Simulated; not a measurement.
**GdSi2Rh2: which magnetic order is lowest**

Does GdSi2Rh2 prefer parallel or opposed moments?

Main program and level: unnamed code; PBEsol with U = 6 eV on Gd f; plane-wave spin-polarised DFT, collinear, default PAW files, self-consistent single point.

This is a report of a sequence of runs, with most program output left out.

In doubt: couplings from runs with rigid moments are approximate, which bears on exchange couplings and what follows from them.

**1. The structure**

The structure is tetragonal, space group I4/mmm (No. 139). The conventional cell has a = 4.054 Å, b = 4.054 Å, c = 10.013 Å, α = 90.00°, β = 90.00°, γ = 90.00°. Nearest to Gd lie 10 Si at 3.12 to 3.77 Å and 8 Rh at 3.22 Å. Si has 4 Rh at 2.39 Å and 1 Si at 2.47 Å and 5 Gd at 3.12 to 3.77 Å nearest. Nearest to Rh lie 4 Si at 2.39 Å and 4 Rh at 2.87 Å and 4 Gd at 3.22 Å. Farther neighbours are not listed.

**2. Start 1: ferro +**

The density is converged from the given moments; the state reached depends on that start.

All moments start parallel, the simplest order.

File input.yaml:

```yaml
crystal:
  lattice:
    - [-2.02712119, 2.02712119, 5.00636848]
    - [2.02712119, -2.02712119, 5.00636848]
    - [2.02712119, 2.02712119, -5.00636848]
  atoms:
    - { symbol: Gd, position: [0.0, 0.0, 0.0], spin: 7.0 }
    - { symbol: Si, position: [0.62313372, 0.62313372, 0.0] }
    - { symbol: Si, position: [0.37686628, 0.37686628, 0.0] }
    - { symbol: Rh, position: [0.75, 0.25, 0.5] }
    - { symbol: Rh, position: [0.25, 0.75, 0.5] }
magnetization:
  spin_polarized: true
kpoints:
  mp_grid: { grid: [14, 14, 14] }
hamiltonian:
  xc: pbesol
  hubbard:
    sites: [{ species: Gd, l: f, u_eff: 6.0 }]
    projectors: ortho-atomic
scf:
  occupations: { method: fermi_dirac, width: 0.1 }
  lower_state_search: "off"
checkpoint:
  write: ground.run
  compress: false
  write_wavefunctions: false
  write_every: 100000
```

Launch:

```console
> dft run input.yaml --threads 4 --pin off --max-ram 8192MiB --backend cpu --events-out ev --progress --plain --runs-dir out
```

Wall time 47 s (4 threads of Arm Neoverse V1, shared host); peak memory 1.5 GiB; 3.1 min of CPU time.

Site moment by atom:

```tsv
atom	site moment (μB)
Gd1	7.09
Si2	-0.01
Si3	-0.01
Rh4	0.00
Rh5	0.00
```

The run ends ferromagnetic, with moments up to 7.09 μB.

**3. Order 2, typed as antiferro q=(0,0,1/2) +−**

Wavevectors q are in fractions of the reciprocal vectors of the first cell as typed.

Now an order with opposed moments, at the same cutoff and smearing.

This order needs a doubled cell of 10 atoms.

input.yaml, the sections that differ from step 2:

```yaml
crystal:
  lattice:
    - [-2.02712119, 2.02712119, 5.00636848]
    - [2.02712119, -2.02712119, 5.00636848]
    - [4.05424238, 4.05424238, -10.01273696]
  atoms:
    - { symbol: Gd, position: [0.0, 0.0, 0.0], spin: 7.0 }
    - { symbol: Gd, position: [0.0, 0.0, 0.5], spin: -7.0 }
    - { symbol: Si, position: [0.62313372, 0.62313372, 0.0] }
    - { symbol: Si, position: [0.62313372, 0.62313372, 0.5] }
    - { symbol: Si, position: [0.37686628, 0.37686628, 0.0] }
    - { symbol: Si, position: [0.37686628, 0.37686628, 0.5] }
    - { symbol: Rh, position: [0.75, 0.25, 0.25] }
    - { symbol: Rh, position: [0.75, 0.25, 0.75] }
    - { symbol: Rh, position: [0.25, 0.75, 0.25] }
    - { symbol: Rh, position: [0.25, 0.75, 0.75] }
kpoints:
  mp_grid: { grid: [14, 14, 7] }
# magnetization, hamiltonian, scf, checkpoint: as in step 2
```

Run time: 96 s. Hardware: 4 threads; peak memory 4.2 GiB; 6.3 min of CPU time.

Site moment by atom:

```tsv
atom	site moment (μB)
Gd1	7.10
Gd2	-7.10
Si3	0.00
Si4	0.00
Si5	0.00
Si6	0.00
Rh7	0.00
Rh8	0.00
Rh9	0.00
Rh10	0.00
```

The run ends antiferromagnetic, with moments up to 7.10 μB, 1.08 meV an atom below the first run in free energy.

**4. Order 3, typed as antiferro q=(0,1/2,0) +−**

This order needs a doubled cell of 10 atoms.

This run holds the same structure in another cell (b 5.769 → 11.538 Å, c 11.538 → 5.769 Å).

input.yaml, the sections that differ from step 3:

```yaml
crystal:
  lattice:
    - [-2.02712119, 2.02712119, 5.00636848]
    - [4.05424238, -4.05424238, 10.01273696]
    - [2.02712119, 2.02712119, -5.00636848]
  atoms:
    - { symbol: Gd, position: [0.0, 0.0, 0.0], spin: 7.0 }
    - { symbol: Gd, position: [0.0, 0.5, 0.0], spin: -7.0 }
    - { symbol: Si, position: [0.62313372, 0.31156686, 0.0] }
    - { symbol: Si, position: [0.62313372, 0.81156686, 0.0] }
    - { symbol: Si, position: [0.37686628, 0.18843314, 0.0] }
    - { symbol: Si, position: [0.37686628, 0.68843314, 0.0] }
    - { symbol: Rh, position: [0.75, 0.125, 0.5] }
    - { symbol: Rh, position: [0.75, 0.625, 0.5] }
    - { symbol: Rh, position: [0.25, 0.375, 0.5] }
    - { symbol: Rh, position: [0.25, 0.875, 0.5] }
kpoints:
  mp_grid: { grid: [14, 7, 14] }
# magnetization, hamiltonian, scf, checkpoint: as in step 3
```

Elapsed: 2.5 min, on 4 threads; peak memory 6.4 GiB.

Site moment by atom:

```tsv
atom	site moment (μB)
Gd1	7.08
Gd2	-7.08
Si3	0.00
Si4	0.00
Si5	0.00
Si6	0.00
Rh7	-0.01
Rh8	0.01
Rh9	0.01
Rh10	-0.01
```

The run ends antiferromagnetic, with moments up to 7.08 μB, 0.0657 meV an atom above the first run in free energy.

**5. Run 4 (antiferro q=(1/2,1/2,1/2) +−)**

This order needs a doubled cell of 10 atoms.

This run holds the same structure in another cell (a 5.769 → 11.538 Å, b 11.538 → 10.013 Å, c 5.769 → 4.054 Å, α 138.9 → 90.0°, β 138.9 → 69.4°, γ 59.6 → 29.8°).

input.yaml, the sections that differ from step 4:

```yaml
crystal:
  lattice:
    - [-4.05424238, 4.05424238, 10.01273696]
    - [0.0, 0.0, 10.01273696]
    - [0.0, 4.05424238, 0.0]
  atoms:
    - { symbol: Gd, position: [0.0, 0.0, 0.0], spin: 7.0 }
    - { symbol: Gd, position: [0.5, 0.0, 0.0], spin: -7.0 }
    - { symbol: Si, position: [0.0, 0.62313372, 0.0] }
    - { symbol: Si, position: [0.5, 0.62313372, 0.0] }
    - { symbol: Si, position: [0.0, 0.37686628, 0.0] }
    - { symbol: Si, position: [0.5, 0.37686628, 0.0] }
    - { symbol: Rh, position: [0.0, 0.25, 0.5] }
    - { symbol: Rh, position: [0.5, 0.25, 0.5] }
    - { symbol: Rh, position: [0.5, 0.75, 0.5] }
    - { symbol: Rh, position: [0.0, 0.75, 0.5] }
kpoints:
  mp_grid: { grid: [7, 14, 14] }
# magnetization, hamiltonian, scf, checkpoint: as in step 4
```

Elapsed: 58 s, on 4 threads; peak memory 2.9 GiB.

The run ends antiferromagnetic, with moments up to 7.11 μB, 1.86 meV an atom below the first run in free energy.

**6. The states side by side**

Lowest of the starts tried; no proof of the ground state. Ranking, by row:

```tsv
typed order	final state	order kept	energy over the lowest (meV an atom)	energy (meV a magnetic atom)	largest moment (μB)	net moment (μB a cell)	atoms
antiferro q=(1/2,1/2,1/2) +-	antiferromagnetic	yes	0	0	7.11	0	10
antiferro q=(0,0,1/2) +-	antiferromagnetic	yes	0.778	3.892	7.102	0	10
ferro +	ferromagnetic	yes	1.858	9.289	7.088	7.219	5
antiferro q=(0,1/2,0) +-	antiferromagnetic	yes	1.923	9.617	7.083	0	10
```

**7. Against a Heisenberg model**

Couplings from a run on the lowest state (rigid moments), the nearest shells, then any above a tenth of the largest J:

```tsv
pair	distance (Å)	mean J (meV)	range within the shell (meV)
Gd–Gd	4.05	-0.139	0
Gd–Gd	5.73	0.437	0
Gd–Gd	5.77	-0.402	0
Gd–Gd	8.11	0.110	0
Gd–Gd	8.13	-0.0275	0
Gd–Gd	9.07	0.0182	0
Gd–Gd	9.95	0.00505	0
Gd–Gd	10.01	0.00871	0
```

With E = −Σ J e·e over ordered pairs, summed pair by pair out to 11.48 Å, the orders cost (meV a magnetic atom):

```tsv
typed order	self-consistent	from the couplings
antiferro q=(1/2,1/2,1/2) +-	0.0	0.0
antiferro q=(0,0,1/2) +-	3.9	2.6
ferro +	9.3	6.9
antiferro q=(0,1/2,0) +-	9.6	6.6
```

**8. Outcome**

```
lowest state found                : antiferromagnetic (typed antiferro q=(1/2,1/2,1/2) +−)
largest site moment in that state : 7.11 μB
net moment a cell in that state   : 0 μB
next state                        : antiferromagnetic, 3.89 meV a magnetic atom higher
```

In words: Of the runs that finished, the antiferromagnetic state from the start «antiferro q=(1/2,1/2,1/2) +−» lies lowest, with moments up to 7.11 μB, 3.9 meV a magnetic atom below the next, another antiferromagnetic state. The moments on Gd change by no more than 1 % between the orders, so they keep their size. The couplings rank the orders otherwise than the self-consistent runs; why was not tested. These are free energies at a smearing of 0.1 eV; extrapolated to zero width the step to the next state is 4.90 meV a magnetic atom.

To bear in mind: Only free energies at a smearing of 0.1 eV are compared; with states at the Fermi level the differences shift at zero width. Only 4 distinct end states were reached, which is no proof of the ground state: further patterns and wavevectors are not in the ranking. The cell is a computed entry of a database, at its computed volume; whether it is the phase that this substance takes at low temperature was not checked, so the results belong to this structure alone. The program's own search for lower states was off in the run that this rests on. The 4f shell is half filled, so it carries no orbital moment to first order.

[Logs and program files are shortened in this print: banners, set-up blocks, solver, clock and traceback lines can be left out without a mark of their own.]

[Logs are printed without paths, hosts, clocks, repeated set-up lines and the standing remarks that a program may print on its own settings, such as how far it seeks lower states.]

[Hosts, paths, dates, database ids (printed as entryN), source tags and the programs' standing remarks are cut or masked in the printed files.]

[Where a cell is said to come from a database of computed structures, the database is the Materials Project.]
